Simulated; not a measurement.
**Knight shifts in YCu2**

Wanted: spin susceptibility and spin part of the Knight shift of YCu2, from the response to a Zeeman field.

Program: an electronic-structure code. Level of theory: DFT, PBE, plane-wave PAW, default files (PAW set soft_2), collinear spin, scalar-relativistic. Results are calculated unless marked as measured.

### 1. The starting structure

It takes space group Imma (No. 74, orthorhombic). The conventional cell has a = 4.308 Å, b = 6.891 Å, c = 7.303 Å, α = 90.00°, β = 90.00°, γ = 90.00°. Nearest to Y lie 12 Cu at 2.97 to 3.12 Å. Cu has 4 Cu at 2.47 to 2.73 Å and 6 Y at 2.97 to 3.12 Å nearest. Farther neighbours are not listed.

Coordinates:

```
Y Cu
1.0
    -2.15400    3.44550    3.65150
     2.15400   -3.44550    3.65150
     2.15400    3.44550   -3.65150
Y Cu
2 4
Cartesian
  2.1540 1.7228 -0.3359
  0.0000 1.7228 3.9874
  2.1540 0.3583 2.4684
  2.1540 3.0872 2.4684
  0.0000 3.0872 1.1831
  0.0000 0.3583 1.1831
```

The cell is an entry of the Crystallography Open Database; it need not be the form that is stable at ambient conditions.

### 2. Applying a field to the spins

A field acting on the spins alone polarises the electrons at the Fermi level, and through exchange the cores. The spin density that this leaves at a nucleus gives the contact field (2μ₀/3) μB ρ_s, and its ratio to B is the isotropic contact shift K; the spin-dipolar anisotropy is not included. The field, 200 T, is far above laboratory fields so that the moment stands clear of numerical noise; it splits the spins by 23 meV, against a smearing of 50 meV. The net moment comes from states near the Fermi level, so the mesh must be dense.

File input.yaml:

```yaml
crystal:
  lattice:
    - [-2.154, 3.4455, 3.6515]
    - [2.154, -3.4455, 3.6515]
    - [2.154, 3.4455, -3.6515]
  atoms:
    - { symbol: "Y", position: [0.204, 0.454, 0.75] }
    - { symbol: "Y", position: [0.796, 0.546, 0.25] }
    - { symbol: Cu, position: [0.39, 0.838, 0.552] }
    - { symbol: Cu, position: [0.786, 0.838, 0.948] }
    - { symbol: Cu, position: [0.61, 0.162, 0.448] }
    - { symbol: Cu, position: [0.214, 0.162, 0.052] }
kpoints:
  mp_grid: { grid: [10, 10, 10] }
scf:
  lower_state_search: "off"
  occupations: { method: fermi_dirac, width: 0.05 }
  convergence: { dr2_threshold: 1.0e-10 }
hamiltonian:
  xc: pbe
output:
  efg: { contact_densities: true, quadrupole_moments_barn: { Cu: -0.22 } }
  forces: false
  dos: { de: 0.02 }
  write_density: true
  write_potential: true
  elf: true
  volumetric_format: npy
magnetization:
  spin_polarized: true
  magnetic_field: 200
```

Started as:

```
dft run input.yaml --threads 4 --pin off --max-ram 8192MiB --backend cpu --events-out ev --progress --plain --runs-dir out
```

Numbers of over 12 decimals in the logs are rounded to 6 here.

Output:

```text
[a pick of lines, long numbers rounded; other set-up, energy and force rows are left out]
Functional definition: PBE
Basis set: ecut = 420 eV, 2129 PW (Γ)
Symmetry: 8 space group operations
k-points: 171 of 1000
SCF iter   1: F=—  HF=-34222.184871 eV  |F-HF|=—  |Δ(HF+E_count)|=         —  Δρ=3.08e-1 (↑3.01e-1 ↓3.08e-1)  dr2=3.51e2  dr2_m=1.23e-2  M=0.171 μB ∫|m|=0.171 μB  β_m=1.00  ethr=3.10e-3  ⟨swp⟩=5.4  Hψ=61871  notcnv=0  defer=4
preconditioner: auto → Kerker (q_TF=auto, 2.683 Å⁻¹)  [metal: Δε(μ)=0.001 eV  Ē_g=8.183 eV  σ=0.050 eV  W_gap=0.00  n_scr=36 (ndim 8)  ℏωp=28.1 eV  f_vac=0.000  D(μ)=14.80/eV (n_scr^D=230)]
SCF iter   2: F=—  HF=-34215.293051 eV  |F-HF|=—  |Δ(HF+E_count)|=    6.89e0  Δρ=1.36e-1 (↑1.30e-1 ↓1.36e-1)  dr2=3.68e1  dr2_m=1.12e-2  M=0.050 μB ∫|m|=0.050 μB  β_m=0.30  ethr=3.10e-3  ⟨swp⟩=4.0  Hψ=66190  notcnv=0  defer=232
SCF iter   3: F=—  HF=-34196.050688 eV  |F-HF|=—  |Δ(HF+E_count)|=    1.92e1  Δρ=4.64e-2 (↑4.64e-2 ↓3.23e-2)  dr2=8.04e-1  dr2_m=1.29e0  M=5.361 μB ∫|m|=5.361 μB  ethr=3.10e-3  ⟨swp⟩=3.0  Hψ=53547  notcnv=0  defer=494
SCF iter   4: F=—  HF=-34199.373202 eV  |F-HF|=—  |Δ(HF+E_count)|=         —  Δρ=5.61e-2 (↑2.33e-2 ↓5.61e-2)  dr2=9.56e-1  dr2_m=1.16e0  M=1.693 μB ∫|m|=1.700 μB  β_m=0.30  ethr=8.20e-4  ⟨swp⟩=2.2  Hψ=34224  notcnv=0  defer=911
SCF iter   5: F=—  HF=-34199.182561 eV  |F-HF|=—  |Δ(HF+E_count)|=   1.91e-1  Δρ=3.52e-2 (↑3.52e-2 ↓1.96e-2)  dr2=9.94e-1  dr2_m=6.11e-1  M=1.441 μB ∫|m|=1.468 μB  β_m=0.30  ethr=8.20e-4  ⟨swp⟩=2.5  Hψ=43274  notcnv=0  defer=525
SCF iter   6: F=—  HF=-34199.260391 eV  |F-HF|=—  |Δ(HF+E_count)|=   7.78e-2  Δρ=2.01e-2 (↑1.99e-2 ↓2.01e-2)  dr2=2.55e-1  dr2_m=3.31e-1  M=1.170 μB ∫|m|=1.220 μB  β_m=0.30  ethr=8.20e-4  ⟨swp⟩=2.0  Hψ=22964  notcnv=0  defer=510
SCF iter   7: F=—  HF=-34199.574600 eV  |F-HF|=—  |Δ(HF+E_count)|=   3.14e-1  Δρ=2.19e-2 (↑8.70e-3 ↓2.19e-2)  dr2=3.27e-1  dr2_m=1.77e-1  M=0.953 μB ∫|m|=1.010 μB  β_m=0.30  ethr=2.60e-4  ⟨swp⟩=2.3  Hψ=43017  notcnv=0  defer=495
SCF iter   8: F=—  HF=-34199.612625 eV  |F-HF|=—  |Δ(HF+E_count)|=   3.80e-2  Δρ=1.70e-2 (↑6.96e-3 ↓1.70e-2)  dr2=2.37e-1  dr2_m=9.60e-2  M=0.798 μB ∫|m|=0.862 μB  β_m=0.30  ethr=2.60e-4  ⟨swp⟩=1.5  Hψ=20427  notcnv=0  defer=495
SCF iter   9: F=—  HF=-34199.628562 eV  |F-HF|=—  |Δ(HF+E_count)|=   1.59e-2  Δρ=9.47e-3 (↑5.95e-3 ↓9.47e-3)  dr2=4.07e-2  dr2_m=5.32e-2  M=0.669 μB ∫|m|=0.740 μB  β_m=0.52  ethr=2.42e-4  ⟨swp⟩=2.0  Hψ=22366  notcnv=0  defer=495
SCF iter  10: F=—  HF=-34199.683812 eV  |F-HF|=—  |Δ(HF+E_count)|=   5.52e-2  Δρ=7.78e-3 (↑6.13e-3 ↓7.78e-3)  dr2=1.28e-1  dr2_m=6.92e-3  M=0.393 μB ∫|m|=0.451 μB  β_m=0.43  ethr=4.15e-5  ⟨swp⟩=2.0  Hψ=39503  notcnv=0  defer=495
[...]
SCF iter  12: F=—  HF=-34199.684747 eV  |F-HF|=—  |Δ(HF+E_count)|=   1.02e-2  Δρ=6.22e-4 (↑5.74e-4 ↓6.22e-4)  dr2=1.03e-4  dr2_m=3.38e-4  M=0.152 μB ∫|m|=0.169 μB  β_m=0.86  ethr=2.45e-6  ⟨swp⟩=2.0  Hψ=32080  notcnv=0  defer=482
SCF iter  13: F=—  HF=-34199.686260 eV  |F-HF|=—  |Δ(HF+E_count)|=         —  Δρ=5.26e-4 (↑5.26e-4 ↓2.86e-4)  dr2=2.97e-4  dr2_m=6.87e-5  M=0.045 μB ∫|m|=0.045 μB  β_m=0.86  ethr=1.05e-7  ⟨swp⟩=6.5  Hψ=60991  notcnv=0  defer=451
SCF iter  14: F=—  HF=-34199.686486 eV  |F-HF|=—  |Δ(HF+E_count)|=   2.26e-4  Δρ=4.34e-4 (↑4.34e-4 ↓4.26e-4)  dr2=4.42e-4  dr2_m=8.42e-6  M=0.058 μB ∫|m|=0.058 μB  β_m=0.68  ethr=1.05e-7  ⟨swp⟩=2.0  Hψ=40104  notcnv=0  defer=458
SCF iter  15: F=—  HF=-34199.686424 eV  |F-HF|=—  |Δ(HF+E_count)|=   6.25e-5  Δρ=3.51e-4 (↑3.46e-4 ↓3.51e-4)  dr2=3.26e-4  dr2_m=6.67e-6  M=0.059 μB ∫|m|=0.059 μB  β_m=0.56  ethr=1.05e-7  ⟨swp⟩=2.0  Hψ=36601  notcnv=0  defer=458
SCF iter  16: F=—  HF=-34199.686400 eV  |F-HF|=—  |Δ(HF+E_count)|=   2.42e-5  Δρ=1.58e-4 (↑1.28e-4 ↓1.58e-4)  dr2=5.26e-5  dr2_m=2.48e-6  M=0.064 μB ∫|m|=0.064 μB  β_m=0.78  ethr=1.05e-7  ⟨swp⟩=2.0  Hψ=26971  notcnv=0  defer=458
[...]
SCF converged after 21 iterations
Magnetization: 0.0706 μB (49.0353 up, 48.9647 down)
Absolute magnetization: 0.0706 μB (∫|ρ↑−ρ↓|, with the PAW one-centre terms)
Per-site moments (μB) at R_I (Å): [(0.00882675, 1.224283), (0.00882675, 1.224283), (0.00312867, 1.019833), (0.00312867, 1.019833), (0.00312867, 1.019833), (0.00312867, 1.019833)]
Free energy (F): -34199.686399 eV
Fermi energy:    13.134722 eV
--- PAW observables at the nuclei: V_zz in 10²¹ V/m², potentials from the cell's mean, atoms counted from 1 ---
  atom   1  Y  V_zz =    +1.143251   η = 0.5595   by run symmetry: allowed
            electrostatic potential = -5717.528193 V   contact ρ = 443903.487581 e/Å³   contact ρ_s (e/Å³): all electrons +0.073908, valence +0.074497
  atom   2  Y  V_zz =    +1.143251   η = 0.5595   by run symmetry: allowed
            electrostatic potential = -5717.528193 V   contact ρ = 443903.487581 e/Å³   contact ρ_s (e/Å³): all electrons +0.073908, valence +0.074497
  atom   3  Cu V_zz =    +3.157155   η = 0.0308   by run symmetry: allowed   C_q = -16.7947 MHz
            electrostatic potential = -3758.918873 V   contact ρ = 147573.722162 e/Å³   contact ρ_s (e/Å³): all electrons +0.018674, valence +0.020229
  atom   4  Cu V_zz =    +3.157155   η = 0.0308   by run symmetry: allowed   C_q = -16.7947 MHz
            electrostatic potential = -3758.918873 V   contact ρ = 147573.722162 e/Å³   contact ρ_s (e/Å³): all electrons +0.018674, valence +0.020229
  atom   5  Cu V_zz =    +3.157155   η = 0.0308   by run symmetry: allowed   C_q = -16.7947 MHz
            electrostatic potential = -3758.918873 V   contact ρ = 147573.722162 e/Å³   contact ρ_s (e/Å³): all electrons +0.018674, valence +0.020229
  atom   6  Cu V_zz =    +3.157155   η = 0.0308   by run symmetry: allowed   C_q = -16.7947 MHz
            electrostatic potential = -3758.918873 V   contact ρ = 147573.722162 e/Å³   contact ρ_s (e/Å³): all electrons +0.018674, valence +0.020229
--- Band table (eV; the first three rows and the last of 342) ---
  k-point 0 ↑: bands = ["-99.6834", "-99.6790", "-99.6767", "-99.6740", "-57.0766", "-57.0681", "-57.0656", "-57.0634", "-57.0631", "-57.0608", "-57.0400", "-57.0228", "-57.0200", "-57.0155", "-57.0028", "-56.9965", "-29.5362", "-29.4905", "-9.7224", "-9.6132", "-9.5112", "-9.4858", "-9.4809", "-9.3868", "5.8060", "8.7355", "9.2947", "9.3584", "9.4708", "9.5445", "9.6063", "9.8527", "9.8532", "9.8595", "9.9846", "9.9905", "10.0234", "10.0319", "10.1979", "10.2777", "10.4584", "10.5852", "10.5879", "10.8917", "10.8941", "11.4053", "12.1008", "12.6673", "12.8151", "13.1059", "13.1193", "13.6055", "14.1956", "16.2486", "16.8569", "17.1783", "17.4440", "17.6570", "19.2544"]
  k-point 1 ↑: bands = ["-99.6833", "-99.6789", "-99.6769", "-99.6741", "-57.0766", "-57.0694", "-57.0667", "-57.0633", "-57.0616", "-57.0586", "-57.0400", "-57.0230", "-57.0205", "-57.0175", "-57.0016", "-56.9964", "-29.5348", "-29.4914", "-9.7146", "-9.6136", "-9.5240", "-9.4896", "-9.4745", "-9.3946", "5.9430", "8.7867", "9.3350", "9.3374", "9.4283", "9.5588", "9.6595", "9.7220", "9.7995", "9.8598", "9.9721", "9.9874", "10.0385", "10.0898", "10.2145", "10.2704", "10.4618", "10.5613", "10.6226", "10.8751", "10.8849", "11.3741", "11.6556", "12.8064", "12.9671", "13.2258", "13.2273", "13.6179", "14.1083", "16.1549", "16.7252", "17.1926", "17.4311", "17.7658", "18.8495"]
  k-point 2 ↑: bands = ["-99.6828", "-99.6785", "-99.6774", "-99.6744", "-57.0766", "-57.0717", "-57.0676", "-57.0639", "-57.0581", "-57.0545", "-57.0401", "-57.0236", "-57.0222", "-57.0217", "-56.9994", "-56.9960", "-29.5310", "-29.4942", "-9.6923", "-9.6152", "-9.5481", "-9.4988", "-9.4680", "-9.4162", "6.3374", "8.9228", "9.3118", "9.3709", "9.4342", "9.5316", "9.5807", "9.6245", "9.7087", "9.7787", "9.9464", "9.9920", "10.0682", "10.1925", "10.2641", "10.3028", "10.3905", "10.5944", "10.6718", "10.8215", "10.8734", "11.1908", "11.2941", "12.7047", "13.0853", "13.4251", "13.4789", "13.5789", "14.0552", "15.6982", "16.1875", "17.5030", "17.5156", "17.9882", "18.7889"]
  k-point 170 ↓: bands = ["-99.6581", "-99.6553", "-99.6531", "-99.6486", "-57.0479", "-57.0471", "-57.0446", "-57.0412", "-57.0398", "-57.0297", "-57.0067", "-57.0061", "-56.9945", "-56.9918", "-56.9837", "-56.9678", "-29.4906", "-29.4781", "-9.7326", "-9.6252", "-9.5237", "-9.4248", "-9.4127", "-9.3311", "8.2196", "8.3897", "8.6565", "9.1687", "9.3794", "9.3807", "9.6000", "9.6756", "9.7283", "9.7372", "9.7434", "9.7886", "9.9543", "10.1356", "10.2355", "10.3663", "10.3961", "10.4058", "10.5596", "10.7964", "10.8559", "10.8869", "11.1042", "11.4204", "13.8792", "14.0609", "15.1859", "15.3411", "15.3675", "15.4926", "16.1184", "16.1668", "16.7417", "16.7580", "18.2488"]
```

Run time: 2.9 min. Hardware: 4 threads of Intel Xeon at 2.50GHz (Skylake/Cascade Lake), shared host; peak memory 1.6 GiB.

The moment is 0.0706 μB a cell, a spin susceptibility of 32.8 × 10⁻⁶ emu per mole of atoms. With 7.769 T for 1 e/Å³:

| site | nucleus | contact shift (ppm) | from valence states | rest (mostly cores) |
| --- | --- | --- | --- | --- |
| Y | 89Y | 2870 | 2890 | -23 |
| Cu | 63Cu | 725 | 786 | -60 |

The split depends on the files: semicore shells that they treat as valence count in the first part.

### 3. Is the response linear?

The shift is a ratio that holds only while the moment grows in step with the field, so the field is doubled.

Changes to input.yaml since step 2:

```diff
@@ -23,9 +23,4 @@
   forces: false
-  dos: { de: 0.02 }
-  write_density: true
-  write_potential: true
-  elf: true
-  volumetric_format: npy
 magnetization:
   spin_polarized: true
-  magnetic_field: 200
+  magnetic_field: 400
```

Output:

```text
[a pick of lines, long numbers rounded; other set-up, energy and force rows are left out]
[...]
Basis set: ecut = 420 eV, 2129 PW (Γ)
[... 1 set-up line as in the run before ...]
k-points: 171 of 1000
[...]
SCF converged after 22 iterations
Magnetization: 0.1411 μB (49.0705 up, 48.9295 down)
Absolute magnetization: 0.1411 μB (∫|ρ↑−ρ↓|, with the PAW one-centre terms)
Per-site moments (μB) at R_I (Å): [(0.017656, 1.224283), (0.017656, 1.224283), (0.00624891, 1.019833), (0.00624891, 1.019833), (0.00624891, 1.019833), (0.00624891, 1.019833)]
Free energy (F): -34199.687624 eV
Fermi energy:    13.134555 eV
[...]
atom   1  Y  V_zz =    +1.138247   η = 0.5572   by run symmetry: allowed
[...]
atom   2  Y  V_zz =    +1.138247   η = 0.5572   by run symmetry: allowed
[...]
atom   3  Cu V_zz =    +3.150941   η = 0.0281   by run symmetry: allowed   C_q = -16.7617 MHz
[...]
atom   4  Cu V_zz =    +3.150941   η = 0.0281   by run symmetry: allowed   C_q = -16.7617 MHz
[...]
atom   5  Cu V_zz =    +3.150941   η = 0.0281   by run symmetry: allowed   C_q = -16.7617 MHz
[...]
atom   6  Cu V_zz =    +3.150941   η = 0.0281   by run symmetry: allowed   C_q = -16.7617 MHz
[...]
```

Run time: 2.7 min. Hardware: 4 threads; peak memory 1.5 GiB; 9.5 min of CPU time.

The moment goes from 0.0706 to 0.141 μB, a factor of 2.00, and the shift of Y from 2870 to 2880 ppm. The response is linear on all sites, to 3 % of the larger of shift and valence part or 3 ppm; the largest move is -8 ppm, on Cu.

### 4. Other settings

Each row names what differs in the settings from the first run, the PAW files staying the same unless named (PBE, default files (PAW set soft_2), mesh 10×10×10, fermi dirac smearing of 0.05 eV, cutoff 420 eV, 200 T). Shifts in ppm; times on 4 threads of Intel Xeon at 2.50GHz (Skylake/Cascade Lake), shared host.

| run | time | χ_s (10⁻⁶ emu/mol) | Y | Cu |
| --- | --- | --- | --- | --- |
| first run | 2.9 min | 32.8 | 2870 | 725 |
| 100 T | 2.7 min | 32.8 | 2870 | 728 |
| PBEsol | 2.8 min | 31.8 | 2810 | 882 |
| mesh 4×4×4 | 27 s | 55.0 | 5360 | 458 |

### 5. What came out

```json
{"89Y contact shift": "2870 ppm", "63Cu contact shift": "725 ppm", "spin susceptibility": "32.8 × 10⁻⁶ emu per mole of atoms"}
```

In words: The spin part of the Knight shift is 2870 ppm on Y and 725 ppm on Cu in the first run. For its size, with shifts under 60 ppm counted as 60, Y moves most with the settings. No row of the table has a finer mesh on this cell, so the value may still hold a sampling error; the coarser mesh 4×4×4 differs by +87 % on Y. Another functional changes the shift of Y by -2 % (PBEsol). Over the rows of this table on the first cell the shift spans 2810 to 5360 ppm on Y and 458 to 882 ppm on Cu. 1 further run of this session (failed, refused or on trial settings) is not shown. The orbital shift is left out; on d- and f-block metals such as Y and Cu it can be large.

[Logs are printed without paths, hosts, clocks, repeated set-up lines and the standing remarks that a program may print on its own settings, such as how far it seeks lower states.]

[Hosts, paths, dates, database ids (printed as entryN), source tags and the programs' standing remarks are cut or masked in the printed files.]
